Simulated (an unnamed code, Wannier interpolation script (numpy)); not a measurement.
# LiPd: cost and accuracy of the Hall conductivities

Aim: repeat the whole chain for LiPd with tighter settings, and see what each step buys.

Main program and level: unnamed code; LDA, plane waves, spinors with spin–orbit coupling; Wannier interpolation.

## Step 1: The starting structure

Symmetry: Pm-3m, No. 221, cubic system. Conventional cell: a = 2.977 Å, b = 2.977 Å, c = 2.977 Å, α = 90.00°, β = 90.00°, γ = 90.00°. Li has 8 Pd at 2.58 Å nearest. Pd has 8 Li at 2.58 Å nearest. Farther neighbours are not listed.

The cell is taken from the Crystallography Open Database. 

## Step 2: SCF on spinors, the unnamed code

Without spin–orbit coupling the spin Hall conductivity of a non-magnetic crystal vanishes, so the run uses two-component states. It also sets the energy scale for the windows of the Wannier step. A path through the zone is solved too, as a test for the model.

File input.yaml:

```yaml
crystal:
  lattice:
    - [2.977, 0.0, 0.0]
    - [0.0, 2.977, 0.0]
    - [0.0, 0.0, 2.977]
  atoms:
    - { symbol: Li, position: [0.0, 0.0, 0.0] }
    - { symbol: Pd, position: [0.5, 0.5, 0.5] }
kpoints:
  mp_grid: { grid: [6, 6, 6] }
  band_path:
    path:
      - [0.0, 0.0, 0.0]
      - [0.0, 0.5, 0.0]
      - [0.5, 0.5, 0.0]
      - [0.0, 0.0, 0.0]
      - [0.5, 0.5, 0.5]
      - [0.0, 0.5, 0.0]
    npoints: 15
scf:
  occupations: { method: fermi_dirac, width: 0.05 }
  n_extra_bands: 17
  max_iter: 120
hamiltonian:
  xc: lda
magnetization:
  noncollinear: true
  spin_orbit: true
output:
  write_bands: true
  eigenvalues: true
checkpoint:
  write: ck
```

On the command line:

```
> dft run input.yaml --threads 4 --pin off --max-ram 9216MiB --backend cpu --events-out ev --progress --plain --runs-dir out
```

Numbers of over 12 decimals in the logs are rounded to 6 here.

The log of the run:

```text
scf.n_extra_bands = 17 over 21 filled bands (N_el = 21.0): the run solves 38 bands
Engine: dft, x86_64-unknown-linux-gnu
Pseudopotentials: kind: paw_fr
Pseudopotential: Li, paw_fr, valence charge 3, recommended cutoff 420 eV (normal), Li.paw#standard-fr
Pseudopotential: Pd, paw_fr, valence charge 18, recommended cutoff 420 eV (normal), Pd.paw#standard-fr
Functional definition: SPW92
[...]
k-point 0: bands = [... 17 lower, 10.6530, 10.6530, 10.6530, 10.9520, 10.9520, 20.1921, 20.1921, 20.4971, ... 13 higher]
  k-point 1: bands = [... 17 lower, 10.3745, 10.4962, 10.4962, 10.8435, 10.8435, 18.4463, 18.4463, 21.1074, ... 13 higher]
  k-point 2: bands = [... 17 lower, 9.9732, 10.0338, 10.0338, 10.8468, 10.8468, 15.3388, 15.3388, 23.1947, ... 13 higher]
  k-point 19: bands = [... 17 lower, 11.5288, 11.5288, 11.5288, 17.6986, 17.6986, 18.3136, 18.3136, 18.3136, ... 13 higher]
[key lines of the parts left out:]
SCF converged after 8 iterations
Magnetization: |M| = 0.0000 μB,  M = (+0.0000, +0.0000, +0.0000) μB
Free energy (F): -7049.026068 eV
Fermi energy:    11.495202 eV
```

It took 5.4 s on 4 threads of Intel Xeon Platinum 8488C (Sapphire Rapids), shared host; peak memory 0.44 GiB.

Read from the output:

```yaml
fermi_energy: 11.50 eV
```

The run, held to time reversal, converged; its Fermi energy lies at 11.50 eV on this program's zero.

## Step 3: The Wannier set

Hall sums need up to millions of k-points, far too many to solve directly. Wannier functions carry the Hamiltonian from a coarse mesh to any point. States in the frozen window are kept exactly on the mesh, and the wide outer window gives the s and p orbitals states to project on.

Trial orbitals: Li 2s, Li 2p, Pd 5s, Pd 5p and Pd 4d (26 spinor functions). The windows are counted from the Fermi energy of the run before: outer to 44.6 eV above it, frozen to 2.0 eV.

input.yaml, the sections that differ from step 2:

```yaml
kpoints:
  mp_grid: { grid: [6, 6, 6] }
checkpoint:
  read: ck
output:
  wannier:
    kmesh: [4, 4, 4]
    projections:
      - { species: Li, l: s, shell: 2 }
      - { species: Li, l: p, shell: 2 }
      - { species: Pd, l: s, shell: 5 }
      - { species: Pd, l: p, shell: 5 }
      - { species: Pd, l: d, shell: 4 }
    seedname: w
    disentanglement: { window: [6.12, 56.06], frozen_window: [6.12, 13.5] }
# crystal, scf, hamiltonian, magnetization: as in step 2
```

The log of the run:

```text
Li: the file doesn't list 2p, so it is added from the neutral free atom; the dataset's partial waves leave at most 2.1e-5 of an orbital's norm unspanned inside its sphere
Pd: the file doesn't list 5s, so it is added from the neutral free atom; the dataset's partial waves leave at most 7.1e-5 of an orbital's norm unspanned inside its sphere
[...]
k-point 0: bands = [... 17 lower, 10.6530, 10.6530, 10.6530, 10.9520, 10.9520, 20.1921, 20.1921, 20.4971, ... 13 higher]
  k-point 1: bands = [... 17 lower, 10.3745, 10.4962, 10.4962, 10.8435, 10.8435, 18.4463, 18.4463, 21.1074, ... 13 higher]
  k-point 2: bands = [... 17 lower, 9.9732, 10.0338, 10.0338, 10.8468, 10.8468, 15.3388, 15.3388, 23.1947, ... 13 higher]
  k-point 19: bands = [... 17 lower, 11.5288, 11.5288, 11.5288, 17.6986, 17.6986, 18.3136, 18.3136, 18.3136, ... 13 higher]
[key lines of the parts left out:]
SCF converged after 2 iterations
Magnetization: |M| = 0.0000 μB,  M = (+0.0000, +0.0000, +0.0000) μB
Free energy (F): -7049.026068 eV
Fermi energy:    11.495205 eV
```

Wall time 4.5 s (4 threads); peak memory 0.55 GiB.

The run warns that some states missed the solver's threshold; the test on the path below shows whether that reached the model.

The run wrote the overlaps, projections and energies for the next step.

## Step 4: Sums over the zone

Now the model is summed over the zone. Several meshes show the convergence; the finer ones use the symmetry of the state to skip equivalent points.

A script picks the subspace from the projections, lowers the spread by a short descent, and takes spin and orbital operators from the orthonormalised projections. Pairs of states closer than 0.02 eV are damped in the spin and orbital sums (the key broadening serves the optics alone). Meshes are rounded to multiples of the Wannier mesh, and the results are averaged over the point group, which imposes its zeros and equalities. The tops of the windows are set anew from the energies on the Wannier mesh. 

File berry.in:

```
seed = w
model = projections
fermi_energy = 11.49520
temperature = 300
threads = 4
electrons = 11
meshes = 32 32 32  72 72 72  104 104 104
reduce_mesh = true
outer_window = 6.12 55.23
frozen_window = 6.12 13.50
subspace_iterations = 15
spread_steps = 150
start = atomic
broadening = 0.05
bands_file = bands.tsv
path = 0 0 0  0 0.5 0  0.5 0.5 0  0 0 0  0.5 0.5 0.5  0 0.5 0
check_window = 1.5
```

On the command line:

```
> python berry.py berry.in
```

The log of the run:

```text
Wannier interpolation of Berry-phase quantities

 bands 72, functions 26, k-points 64 (4 4 4), neighbours 6
 states in the outer window: 52 to 60; frozen: 10 to 14
 subspace: Omega_I = 17.7009 A^2 after 15 iterations; least singular value of the projections 2.44e-02; spread descent 44 steps; share on the trial orbitals 0.9788
 total spread 28.6517 A^2
   n      centre (A)                     spread (A^2)
   1    0.0000    0.0000    0.0000     1.2887
   2    0.0000    0.0000    0.0000     1.2887
   3    0.0000    0.0000    0.0000     1.0369
   4    0.0000    0.0000    0.0000     1.0369
   5    0.0000    0.0000    0.0000     1.0369
   6    0.0000    0.0000    0.0000     1.0369
[...]
sums are averaged over 96 operations of the point group (48 with time reversal)
 Fermi level of the model for 11 electrons at 300 K: 11.4552 eV (-40 meV from the typed one)

 bands on the path within 1.5 eV of the Fermi level: miss against the run's own, r.m.s. 38.7 meV, largest 183 meV (768 levels)
 model ready after 6 s

 anomalous Hall conductivity at the Fermi level (S/cm)
   mesh            T = 0: yz          zx          xy    |  T: yz          zx          xy       seconds   points summed
   32   32   32          0.0         0.0         0.0  |         0.0         0.0         0.0      10.3     32768
   72   72   72          0.0         0.0         0.0  |         0.0         0.0         0.0       4.5     14080
  104  104  104          0.0         0.0         0.0  |         0.0         0.0         0.0      11.3     35840
 mesh 32 32 32: spin Hall z:xy x:yz y:zx     123.0     123.0     123.0; orbital   -1253.9   -1253.9   -1253.9; Nernst   0.000   0.000   0.000
 mesh 72 72 72: spin Hall z:xy x:yz y:zx     120.9     120.9     120.9; orbital   -1253.7   -1253.7   -1253.7; Nernst   0.000   0.000   0.000
 mesh 104 104 104: spin Hall z:xy x:yz y:zx     121.0     121.0     121.0; orbital   -1254.2   -1254.2   -1254.2; Nernst   0.000   0.000   0.000
 largest part removed by the averaging on the shifted mesh 32 32 32 (noise of model and mesh): ahc 0, shc 0, ohc 2

 at the Fermi level, T = 300 K: states below 11.000, density of states 0.797 /eV a cell
[...]
plasma energies xx yy zz (eV):    7.258    7.258    7.258
[...]
spin Hall conductivity ((hbar/e) S/cm); rows current, columns field
   x         0.0        0.0        0.0
             0.0        0.0      121.0
             0.0     -121.0        0.0
   y         0.0        0.0     -121.0
             0.0        0.0        0.0
           121.0        0.0        0.0
   z         0.0      121.0        0.0
          -121.0        0.0        0.0
             0.0        0.0        0.0
 orbital (atom-centred) Hall conductivity ((hbar/e) S/cm); rows current, columns field
   x         0.0        0.0        0.0
             0.0        0.0    -1254.2
             0.0     1254.2        0.0
   y         0.0        0.0     1254.2
             0.0        0.0        0.0
         -1254.2        0.0        0.0
   z         0.0    -1254.2        0.0
          1254.2        0.0        0.0
             0.0        0.0        0.0
[...]
done after 32 s
```

It took 33 s on 4 threads; peak memory 0.21 GiB; 1.9 min of CPU time.

Counting electrons on the dense mesh moves the Fermi energy by -40 meV from the typed one; the mesh and smearing of the self-consistent run and the miss of the model all enter. All sums of the script use the moved value.

The model follows the run's bands within 1.5 eV of the Fermi energy to 39 meV r.m.s. and 183 meV at worst, inside the 50 and 400 meV that were set as limits.

On the meshes from coarse to fine the spin Hall component z:xy at 300 K reads 123, 121 and 121 (hbar/e) S/cm. The last step changes it by under 1 %, so at the Fermi energy the sum has settled for this model.

T = 300 K, mesh [104, 104, 104]. The spin Hall conductivity, z:xy = x:yz = y:zx by shift of the Fermi energy, zero at the neutral filling:

```tsv
shift of the Fermi energy (eV)	spin Hall conductivity, z:xy = x:yz = y:zx ((hbar/e) S/cm)
-1.50	514
-1.35	1010
-1.20	742
-1.05	333
-0.95	316
-0.80	346
-0.65	260
-0.50	144
-0.35	120
-0.20	112
-0.05	116
0.00	121
0.05	126
0.20	123
0.35	116
0.50	109
0.65	103
0.80	97.3
0.95	90.9
1.05	85
1.20	68.5
1.35	13.3
1.50	-41.7
```

## Step 5: Self-consistent run, the unnamed code

The chain is run anew with the self-consistent mesh, the Wannier mesh and the top of the frozen window raised together, so their effects aren't told apart.

input.yaml, the sections that differ from step 3:

```yaml
kpoints:
  mp_grid: { grid: [7, 7, 7] }
  band_path:
    path:
      - [0.0, 0.0, 0.0]
      - [0.0, 0.5, 0.0]
      - [0.5, 0.5, 0.0]
      - [0.0, 0.0, 0.0]
      - [0.5, 0.5, 0.5]
      - [0.0, 0.5, 0.0]
    npoints: 15
output:
  write_bands: true
  eigenvalues: true
checkpoint:
  write: ck
# crystal, scf, hamiltonian, magnetization: as in step 3
```

On the command line:

```
> dft run input.yaml --threads 4 --pin off --max-ram 9216MiB --backend cpu --events-out ev --progress --plain --runs-dir out
```

The log of the run:

```text
[...]
Crystal: 2 atoms, lattice volume = 26.384 Å³
Basis set: ecut = 420 eV, 485 PW (Γ)
Bands: 38, of which v1, the nominal top of the filled ones, is band 21 counted from 1 (20 counted from 0)
Symmetry: 48 space group operations + 48 with time reversal
[...]
k-points: 20 of 343
Projection manifold: j_resolved (fully-relativistic pseudo-atomic orbitals)
[...]
k-point 0: bands = [... 17 lower, 10.6906, 10.6906, 10.6906, 10.9892, 10.9892, 20.1918, 20.1918, 20.4966, ... 13 higher]
  k-point 1: bands = [... 17 lower, 10.4769, 10.5836, 10.5836, 10.8927, 10.8927, 18.8673, 18.8673, 20.9028, ... 13 higher]
  k-point 2: bands = [... 17 lower, 10.0620, 10.1957, 10.1957, 10.8760, 10.8760, 16.2372, 16.2372, 22.5012, ... 13 higher]
  k-point 19: bands = [... 17 lower, 11.2948, 11.3263, 11.3263, 16.0100, 16.0100, 17.9123, 17.9123, 18.1707, ... 13 higher]
[key lines of the parts left out:]
SCF converged after 8 iterations
Magnetization: |M| = 0.0000 μB,  M = (+0.0000, +0.0000, +0.0000) μB
Free energy (F): -7048.936494 eV
Fermi energy:    11.603542 eV
```

It took 2 s on 4 threads; peak memory 0.44 GiB; 6.6 s of CPU time.

Numbers from this step:

```yaml
fermi_energy: 11.60 eV
```

The run, held to time reversal, converged; its Fermi energy lies at 11.60 eV on this program's zero.

Against the run before, the free energy moves by 45 meV an atom.

## Step 6: Wannier functions

The Wannier step is made anew for this run.

Trial orbitals: Li 2s, Li 2p, Pd 5s, Pd 5p and Pd 4d (26 spinor functions). The windows are counted from the Fermi energy of the run before: outer to 44.6 eV above it, frozen to 3.0 eV.

input.yaml, the sections that differ from step 5:

```yaml
kpoints:
  mp_grid: { grid: [7, 7, 7] }
checkpoint:
  read: ck
output:
  wannier:
    kmesh: [5, 5, 5]
    projections:
      - { species: Li, l: s, shell: 2 }
      - { species: Li, l: p, shell: 2 }
      - { species: Pd, l: s, shell: 5 }
      - { species: Pd, l: p, shell: 5 }
      - { species: Pd, l: d, shell: 4 }
    seedname: w
    disentanglement: { window: [6.12, 56.16], frozen_window: [6.12, 14.6] }
# crystal, scf, hamiltonian, magnetization: as in step 5
```

The log of the run:

```text
[...]
Crystal: 2 atoms, lattice volume = 26.384 Å³
Basis set: ecut = 420 eV, 485 PW (Γ)
Bands: 38, of which v1, the nominal top of the filled ones, is band 21 counted from 1 (20 counted from 0)
Symmetry: 48 space group operations + 48 with time reversal
[...]
k-points: 20 of 343
Projection manifold: j_resolved (fully-relativistic pseudo-atomic orbitals)
[...]
k-point 0: bands = [... 17 lower, 10.6906, 10.6906, 10.6906, 10.9892, 10.9892, 20.1918, 20.1918, 20.4966, ... 13 higher]
  k-point 1: bands = [... 17 lower, 10.4769, 10.5836, 10.5836, 10.8927, 10.8927, 18.8673, 18.8673, 20.9028, ... 13 higher]
  k-point 2: bands = [... 17 lower, 10.0620, 10.1956, 10.1956, 10.8760, 10.8760, 16.2372, 16.2372, 22.5012, ... 13 higher]
  k-point 19: bands = [... 17 lower, 11.2948, 11.3263, 11.3263, 16.0100, 16.0100, 17.9123, 17.9123, 18.1707, ... 13 higher]
[key lines of the parts left out:]
SCF converged after 2 iterations
Magnetization: |M| = 0.0000 μB,  M = (+0.0000, +0.0000, +0.0000) μB
Free energy (F): -7048.936494 eV
Fermi energy:    11.603538 eV
```

Wall time 6.1 s (4 threads); peak memory 0.7 GiB; 15 s of CPU time.

The run warns that some states missed the solver's threshold; the test on the path below shows whether that reached the model.

The run wrote the overlaps, projections and energies for the next step.

## Step 7: Berry-phase sums

The script again builds its own model from the overlaps and sums it.

File berry.in:

```
seed = w
model = projections
fermi_energy = 11.60354
temperature = 300
threads = 4
electrons = 11
meshes = 35 35 35  70 70 70  105 105 105
reduce_mesh = true
outer_window = 6.12 56.12
frozen_window = 6.12 14.60
subspace_iterations = 15
spread_steps = 150
start = atomic
broadening = 0.1
bands_file = bands.tsv
path = 0 0 0  0 0.5 0  0.5 0.5 0  0 0 0  0.5 0.5 0.5  0 0.5 0
check_window = 1.5
```

On the command line:

```
> python berry.py berry.in
```

The log of the run:

```text
Wannier interpolation of Berry-phase quantities

 bands 72, functions 26, k-points 125 (5 5 5), neighbours 6
 states in the outer window: 54 to 60; frozen: 10 to 14
 subspace: Omega_I = 18.0111 A^2 after 15 iterations; least singular value of the projections 2.76e-02; spread descent 45 steps; share on the trial orbitals 0.9826
 total spread 29.4439 A^2
   n      centre (A)                     spread (A^2)
   1    0.0000    0.0000    0.0000     1.2995
   2    0.0000    0.0000    0.0000     1.2995
   3    0.0000    0.0000    0.0000     1.0762
   4    0.0000    0.0000    0.0000     1.0762
   5    0.0000    0.0000    0.0000     1.0762
   6    0.0000    0.0000    0.0000     1.0762
[...]
sums are averaged over 96 operations of the point group (48 with time reversal)
 Fermi level of the model for 11 electrons at 300 K: 11.5335 eV (-70 meV from the typed one)

 bands on the path within 1.5 eV of the Fermi level: miss against the run's own, r.m.s. 30.3 meV, largest 106 meV (792 levels)
 model ready after 10 s

 anomalous Hall conductivity at the Fermi level (S/cm)
   mesh            T = 0: yz          zx          xy    |  T: yz          zx          xy       seconds   points summed
   35   35   35          0.0         0.0         0.0  |         0.0         0.0         0.0      15.7     42875
   70   70   70          0.0         0.0         0.0  |         0.0         0.0         0.0       5.6     15000
  105  105  105          0.0         0.0         0.0  |         0.0         0.0         0.0      12.8     35750
 mesh 35 35 35: spin Hall z:xy x:yz y:zx     129.2     129.2     129.2; orbital   -1286.7   -1286.7   -1286.7; Nernst   0.000   0.000   0.000
 mesh 70 70 70: spin Hall z:xy x:yz y:zx     128.7     128.7     128.7; orbital   -1287.2   -1287.2   -1287.2; Nernst   0.000   0.000   0.000
 mesh 105 105 105: spin Hall z:xy x:yz y:zx     128.8     128.8     128.8; orbital   -1287.2   -1287.2   -1287.2; Nernst   0.000   0.000   0.000
 largest part removed by the averaging on the shifted mesh 35 35 35 (noise of model and mesh): ahc 0, shc 0, ohc 2

 at the Fermi level, T = 300 K: states below 11.000, density of states 0.776 /eV a cell
[...]
plasma energies xx yy zz (eV):    7.007    7.007    7.007
[...]
spin Hall conductivity ((hbar/e) S/cm); rows current, columns field
   x         0.0        0.0        0.0
             0.0        0.0      128.8
             0.0     -128.8        0.0
   y         0.0        0.0     -128.8
             0.0        0.0        0.0
           128.8        0.0        0.0
   z         0.0      128.8        0.0
          -128.8        0.0        0.0
             0.0        0.0        0.0
 orbital (atom-centred) Hall conductivity ((hbar/e) S/cm); rows current, columns field
   x         0.0        0.0        0.0
             0.0        0.0    -1287.2
             0.0     1287.2        0.0
   y         0.0        0.0     1287.2
             0.0        0.0        0.0
         -1287.2        0.0        0.0
   z         0.0    -1287.2        0.0
          1287.2        0.0        0.0
             0.0        0.0        0.0
[...]
done after 44 s
```

Run time: 44 s. Hardware: 4 threads; peak memory 0.37 GiB.

Counting electrons on the dense mesh moves the Fermi energy by -70 meV from the typed one; the mesh and smearing of the self-consistent run and the miss of the model all enter. All sums of the script use the moved value.

The model follows the run's bands within 1.5 eV of the Fermi energy to 30 meV r.m.s. and 106 meV at worst, inside the 50 and 400 meV that were set as limits.

On the meshes from coarse to fine the spin Hall component z:xy at 300 K reads 129, 129 and 129 (hbar/e) S/cm. The last step changes it by under 1 %, so at the Fermi energy the sum has settled for this model.

## Step 8: The state with spin–orbit coupling, the unnamed code

The chain is run anew with the self-consistent mesh, the Wannier mesh and the top of the frozen window raised together, so their effects aren't told apart.

input.yaml, the sections that differ from step 6:

```yaml
kpoints:
  mp_grid: { grid: [9, 9, 9] }
  band_path:
    path:
      - [0.0, 0.0, 0.0]
      - [0.0, 0.5, 0.0]
      - [0.5, 0.5, 0.0]
      - [0.0, 0.0, 0.0]
      - [0.5, 0.5, 0.5]
      - [0.0, 0.5, 0.0]
    npoints: 15
output:
  write_bands: true
  eigenvalues: true
checkpoint:
  write: ck
# crystal, scf, hamiltonian, magnetization: as in step 6
```

On the command line:

```
> dft run input.yaml --threads 4 --pin off --max-ram 9216MiB --backend cpu --events-out ev --progress --plain --runs-dir out
```

The log of the run:

```text
[...]
Crystal: 2 atoms, lattice volume = 26.384 Å³
Basis set: ecut = 420 eV, 485 PW (Γ)
Bands: 38, of which v1, the nominal top of the filled ones, is band 21 counted from 1 (20 counted from 0)
Symmetry: 48 space group operations + 48 with time reversal
[...]
k-points: 35 of 729
Projection manifold: j_resolved (fully-relativistic pseudo-atomic orbitals)
[...]
k-point 0: bands = [... 17 lower, 10.6979, 10.6979, 10.6979, 10.9965, 10.9965, 20.1910, 20.1910, 20.4956, ... 13 higher]
  k-point 1: bands = [... 17 lower, 10.5630, 10.6417, 10.6417, 10.9241, 10.9241, 19.3808, 19.3808, 20.6747, ... 13 higher]
  k-point 2: bands = [... 17 lower, 10.2501, 10.3896, 10.3896, 10.8777, 10.8777, 17.4310, 17.4310, 21.6884, ... 13 higher]
  k-point 34: bands = [... 17 lower, 11.4105, 11.4304, 11.4304, 16.6174, 16.6174, 17.9352, 17.9352, 18.2194, ... 13 higher]
[key lines of the parts left out:]
SCF converged after 8 iterations
Magnetization: |M| = 0.0000 μB,  M = (+0.0000, +0.0000, +0.0000) μB
Free energy (F): -7048.965302 eV
Fermi energy:    11.612070 eV
```

Run time: 2.3 s. Hardware: 4 threads; peak memory 0.48 GiB.

This step gave:

- Fermi energy: 11.61 eV

The run, held to time reversal, converged; its Fermi energy lies at 11.61 eV on this program's zero.

Against the run before, the free energy moves by -14 meV an atom.

(Part 1 of 2 ends here.)

[Logs and program files are shortened in this print: banners, set-up blocks, solver, clock and traceback lines can be left out without a mark of their own.]

[Logs are printed without paths, hosts, clocks, repeated set-up lines and the standing remarks that a program may print on its own settings, such as how far it seeks lower states.]

[Hosts, paths, dates, database ids (printed as entryN), source tags and the programs' standing remarks are cut or masked in the printed files.]

[Where a cell is said to come from a database of computed structures, the database is the Materials Project.]

[Lattice constants of own cells that a recipe calls measured were typed without a cited source.]
